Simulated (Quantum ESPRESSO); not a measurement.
# MgO (Periclase): pressure against volume, fitted and tested on a withheld row

The database entry behind the starting cell differs from later determinations by our own check (about 0.1 % long), so it need not match the best structure at ambient conditions.

System: MgO (Periclase), 1 Mg and 1 O in the cell, space group Fm-3m. From the study “MgO (Periclase): phonons under pressure, with a fit”.

Method: DFT LDA, scalar-relativistic, plane waves, PseudoDojo norm-conserving pseudopotentials (Quantum ESPRESSO 7.5). Settings shared by all rows: cutoff 92 Ry, 8×8×8 k-mesh, fixed occupations, SCF threshold 1.00e-12 Ry.

Each row is one run; the cell is scaled evenly and the fractional positions agree within 0.0002.

The table, with one value held back (times on 4 MPI ranks of Arm Neoverse V1, shared host):

| volume (Å³/atom) | pressure (GPa) | time |
| --- | --- | --- |
| 8.1818 | 20.00 | 3.6 s |
| 8.3175 | 15.99 | 4.1 s |
| 8.4649 | 11.99 | 3.8 s |
| 8.626 | 7.99 | 3.9 s |
| 8.8034 | 3.99 | 3.9 s |
| 9.0009 | ? | 3.8 s |
| 9.2237 | -4.01 | 4 s |

Fit the rows given and predict the pressure at volume = 9.0009 Å³/atom.

**Law.** The bulk modulus is B = −dP/d ln V, and it changes with volume, so the pressure is fitted as a parabola in u = ln(V/8.626). In symbols, P = c0 + c1 u + c2 u², with pressure in GPa.

**Fit.** Least squares on 6 rows gives c0 = 7.9884, c1 = -205.718 and c2 = 399.075.

| volume (Å³/atom) | u | computed | fit | computed − fit |
| --- | --- | --- | --- | --- |
| 8.1818 | -0.052869 | 20.00 | 19.980 | 0.020 |
| 8.3175 | -0.036419 | 15.99 | 16.010 | -0.020 |
| 8.4649 | -0.018853 | 11.99 | 12.009 | -0.019 |
| 8.626 | 0 | 7.99 | 7.988 | 0.002 |
| 8.8034 | 0.020357 | 3.99 | 3.966 | 0.024 |
| 9.2237 | 0.066995 | -4.01 | -4.003 | -0.007 |

At V = 8.626, where u = 0, the slope gives B = −dP/d ln V = 206 GPa. The fit crosses zero pressure at u = 0.0423, V = 8.999 Å³/atom.

**Prediction.** At volume = 9.0009 Å³/atom, u = 0.042544, so the law predicts -0.041 GPa. The computed value is -0.01 GPa, 0.031 above the prediction. The row lies between fitted rows, so this is an interpolation. The miss is 1.8 times the rms residual of the fit, 0.017.

[Hosts, paths, dates, database ids (printed as entryN), source tags and the programs' standing remarks are cut or masked in the printed files.]
